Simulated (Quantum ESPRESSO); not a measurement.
# O K edges of 7 compounds: what sets the onset?

Does the rising O K edge follow the band gap or the bond length? All spectra come from one set-up (Quantum ESPRESSO XSpectra, PBEsol (with +U on some cations), full core hole (charged cell), supercells with 5.0 to 6.1 Å between holes, Lorentzian half width 0.4 eV up to 4 eV, rising linearly to 1.75 eV at 25 eV (folded afterwards from narrower runs), without spin-orbit coupling).

## (1) The compounds, by rising edge

| crystal | nearest neighbours | gap on the mesh (eV) | own zero (eV) | rising edge (eV) | area from −2 to 6 eV about the zero | first maximum above the zero (eV) |
| --- | --- | --- | --- | --- | --- | --- |
| LiCuO2 (Pnnm) | 2 Cu at 1.87 Å | 0.85 | 525.4 | 525.0 | 3.7 | 0.4 |
| Sr2YTaO6 (I4/m) | 1 Ta at 1.99 Å and 1 Y at 2.23 Å | 3.89 | 528.1 | 528.3 | 8.1 | 0.9 |
| AlBiO3 (R3c) | 1 Al at 1.85 Å, 1 Al at 2.00 Å and 1 Bi at 2.25 Å | 2.84 | 528.1 | 528.5 | 5.9 | 1.9 |
| ThSO (P4/nmm) | 4 Th at 2.40 Å | 0.86 | 527.4 | 528.7 | 8.4 | 2.6 |
| ZnGeO3 (R-3) | 1 Ge at 1.90 Å, 1 Ge at 1.96 Å, 1 Zn at 2.02 Å and 1 Zn at 2.34 Å | 1.96 | 526.9 | 528.9 | 6.5 | 3.4 |
| ThGeO4 (I4_1/amd) | 1 Ge at 1.75 Å | 4.04 | 528.7 | 528.9 | 9.7 | 0.9 |
| GdAlO3 (Pm-3m) | 2 Al at 1.87 Å | 2.94 | 528.2 | 529.6 | 5.4 | 2.9 |

The rising edge is where the scaled intensity first reaches 0.6 (total-energy differences plus the lowest empty eigenvalue of the charged cell, less 8.9 eV, the free-atom term for the hole's spin). Curves have a mean of 1 over their first 20 eV. PBEsol lowers all energies by about 2 eV against PBE.

The spectra, energy from 525.4 eV:

| E (eV) | LiCuO2 | Sr2YTaO6 | AlBiO3 | ThSO | ZnGeO3 | ThGeO4 | GdAlO3 |
| --- | --- | --- | --- | --- | --- | --- | --- |
| -2.0 | 0.10 | 0.04 | 0.04 | 0.04 | 0.04 | 0.04 | 0.03 |
| -0.5 | 0.52 | 0.06 | 0.05 | 0.06 | 0.06 | 0.05 | 0.05 |
| 1.0 | 0.90 | 0.10 | 0.09 | 0.10 | 0.10 | 0.08 | 0.07 |
| 2.5 | 0.17 | 0.33 | 0.27 | 0.25 | 0.25 | 0.18 | 0.13 |
| 4.0 | 0.18 | 1.04 | 1.40 | 1.47 | 1.13 | 1.25 | 0.57 |
| 5.5 | 0.35 | 1.35 | 0.89 | 1.16 | 1.58 | 1.89 | 1.75 |
| 7.0 | 1.05 | 1.38 | 0.59 | 2.13 | 1.05 | 1.41 | 0.80 |
| 8.5 | 1.91 | 1.75 | 1.09 | 1.58 | 1.34 | 2.02 | 0.60 |
| 10.0 | 2.13 | 1.38 | 1.22 | 0.82 | 2.15 | 1.35 | 1.31 |
| 11.5 | 1.82 | 1.14 | 1.84 | 0.88 | 1.86 | 0.97 | 1.47 |
| 13.0 | 1.24 | 1.13 | 1.58 | 0.83 | 0.96 | 0.74 | 2.15 |
| 14.5 | 0.85 | 0.88 | 1.09 | 0.77 | 0.61 | 0.65 | 1.36 |
| 16.0 | 0.81 | 0.67 | 0.79 | 0.75 | 0.55 | 0.69 | 0.92 |
| 17.5 | 0.77 | 0.63 | 0.60 | 0.77 | 0.47 | 0.63 | 0.60 |
| 19.0 | 0.65 | 0.62 | 0.59 | 0.71 | 0.47 | 0.55 | 0.51 |
| 20.5 | 0.63 | 0.57 | 0.64 | 0.75 | 0.48 | 0.58 | 0.63 |
| 22.0 | 0.58 | 0.58 | 0.67 | 0.65 | 0.48 | 0.68 | 0.62 |
| 23.5 | 0.62 | 0.65 | 0.66 | 0.56 | 0.49 | 0.70 | 0.52 |
| 25.0 | 0.68 | 0.74 | 0.64 | 0.53 | 0.54 | 0.69 | 0.48 |
| 26.5 | 0.69 | 0.80 | 0.64 | 0.52 | 0.66 | 0.73 | 0.57 |
| 28.0 | 0.73 | 0.85 | 0.61 | 0.55 | 0.81 | 0.73 | 0.62 |
| 29.5 | 0.79 | 0.81 | 0.59 | 0.61 | 0.83 | 0.70 | 0.58 |
| 31.0 | 0.79 | 0.70 | 0.62 | 0.67 | 0.76 | 0.69 | 0.57 |

## (2) Reading

The rising edge spans 4.6 eV, from LiCuO2 (Pnnm) to GdAlO3 (Pm-3m). Its correlation with the gap is moderate (r = +0.52, slope +0.60 eV per eV), and that with the nearest distance weak (r = +0.07). The zeros themselves follow the gap with a slope of +0.69 (r = +0.82). The curves also reach 0.6 at different heights above their zeros (-0.4 to 2.0 eV), depending on how much absorber p character the lowest empty bands hold. Predicting each rising edge from a line through the other rows misses by 1.4 eV on average, against 1.1 eV for the others' mean, so the gap is little or no better a guide than the mean. Farthest from the straight line in the gap is LiCuO2 (Pnnm) (-2.3 eV). With 7 compounds this is a sample, not a law.

The starting moments shrank to 0.00 μB or less, so this is hardly a magnetic state. Spin–orbit coupling, which splits the actinide's 5f states by about 1 eV, is left out, and the +U state reached may not be the lowest. The run has no spin polarisation, although Gd can carry a moment. Lanthanide 4f electrons are frozen in the core. Lifetime broadening is put in by hand, and intensities beyond about 20 eV depend on it. All cells keep the holes under 6.5 Å apart, so shapes are probably not fully converged. Sr2YTaO6 (I4/m) has several inequivalent sites of the absorber; only the listed one is shown, while a measurement adds them all. The structures are entries of the Crystallography Open Database and the Materials Project (computed), used as given.

Wall times in the study that this comes from, which may hold more runs than are used here, on shared hosts:

| program | run | level | formula | atoms | k-mesh | cutoff | core hole | hardware | runs | wall time |
| --- | --- | --- | --- | --- | --- | --- | --- | --- | --- | --- |
| Quantum ESPRESSO's pw.x | SCF | PBEsol+U, spin-polarised | LiCuO2 | 8 to 16 | 4×4×4 to 5×5×10 | 50 Ry | various | 4 MPI ranks of Arm Neoverse V1 | 4 | 2.6 to 6.1 min each |
| Quantum ESPRESSO's ld1.x | pseudopotential | PBEsol+U | LiCuO2 | 16 | – | – | FCH | 1 thread of Arm Neoverse V1 | 1 | 0.65 s |
| Quantum ESPRESSO's xspectra.x | absorption spectrum | PBEsol+U | LiCuO2 | 16 | 5×5×5 | 50 Ry | FCH | 4 MPI ranks of Arm Neoverse V1 | 1 | 13 min |
| Quantum ESPRESSO's pw.x | SCF | PBEsol | Sr2YTaO6; AlBiO3 | 10 | 4×4×4 to 7×7×7 | 50 Ry to 75 Ry | various | 4 MPI ranks of Intel Xeon 6975P-C (Granite Rapids) | 8 | 28 s to 4.1 min each |
| Quantum ESPRESSO's ld1.x | pseudopotential | PBEsol | Sr2YTaO6 | 10 | – | – | FCH | 1 thread of Intel Xeon 6975P-C (Granite Rapids) | 1 | 0.78 s |
| Quantum ESPRESSO's xspectra.x | absorption spectrum | PBEsol | Sr2YTaO6; AlBiO3 | 10 | 5×5×5 to 6×6×6 | 50 Ry | FCH | 4 MPI ranks of Intel Xeon 6975P-C (Granite Rapids) | 2 | 2.6 to 2.8 min each |
| Quantum ESPRESSO's pw.x | SCF | PBEsol | ThGeO4 | 12 | 4×4×4 to 6×6×6 | 88 Ry | various | 4 MPI ranks of Arm Neoverse V1 | 4 | 7.2 to 18 min each |
| Quantum ESPRESSO's ld1.x | pseudopotential | PBEsol | ThGeO4 | 12 | – | – | FCH | 1 thread of Arm Neoverse V1 | 1 | 0.63 s |
| Quantum ESPRESSO's xspectra.x | absorption spectrum | PBEsol | ThGeO4 | 12 | 4×4×4 | 88 Ry | FCH | 4 MPI ranks of Arm Neoverse V1 | 1 | 8.6 min |
| Quantum ESPRESSO's pw.x | SCF | PBEsol | GdAlO3 | 5 to 10 | 4×4×4 to 7×7×7 | 50 Ry | various | 4 MPI ranks of Arm Neoverse V2 | 4 | 12 to 51 s each |
| Quantum ESPRESSO's ld1.x | pseudopotential | PBEsol | GdAlO3; ThSO | 10 to 12 | – | – | FCH; HCH | 1 thread of Arm Neoverse V2 | 3 | 0.62 to 0.67 s each |
| Quantum ESPRESSO's xspectra.x | absorption spectrum | PBEsol | GdAlO3 | 10 | 5×5×5 | 50 Ry | FCH | 4 MPI ranks of Arm Neoverse V2 | 1 | 73 s |
| Quantum ESPRESSO's pw.x | SCF | PBEsol | ThSO | 6 to 12 | 4×4×4 to 7×7×4 | 88 Ry | various | 8 MPI ranks of Arm Neoverse V2 | 3 | 64 s to 2.4 min each |
| Quantum ESPRESSO's xspectra.x | absorption spectrum | PBEsol | ThSO | 12 | 4×4×4 | 88 Ry | FCH | 8 MPI ranks of Arm Neoverse V2 | 1 | 3.1 min |
| Quantum ESPRESSO's pw.x | SCF | PBEsol | ZnGeO3 | 10 | 5×5×5 to 7×7×7 | 50 Ry to 75 Ry | various | 4 MPI ranks of Intel Xeon Platinum 8488C (Sapphire Rapids) | 5 | 36 s to 3.4 min each |
| Quantum ESPRESSO's ld1.x | pseudopotential | PBEsol | ZnGeO3 | 10 | – | – | FCH | 1 thread of Intel Xeon Platinum 8488C (Sapphire Rapids) | 1 | 0.77 s |
| Quantum ESPRESSO's xspectra.x | absorption spectrum | PBEsol | ZnGeO3 | 10 | 6×6×6 | 50 Ry | FCH | 4 MPI ranks of Intel Xeon Platinum 8488C (Sapphire Rapids) | 1 | 3.4 min |

Each time is that of one step. Some steps read the files of earlier runs, which need not all be listed here.

[Hosts, paths, dates, database ids (printed as entryN), source tags and the programs' standing remarks are cut or masked in the printed files.]

[This study's Quantum ESPRESSO runs used version 7.5.]
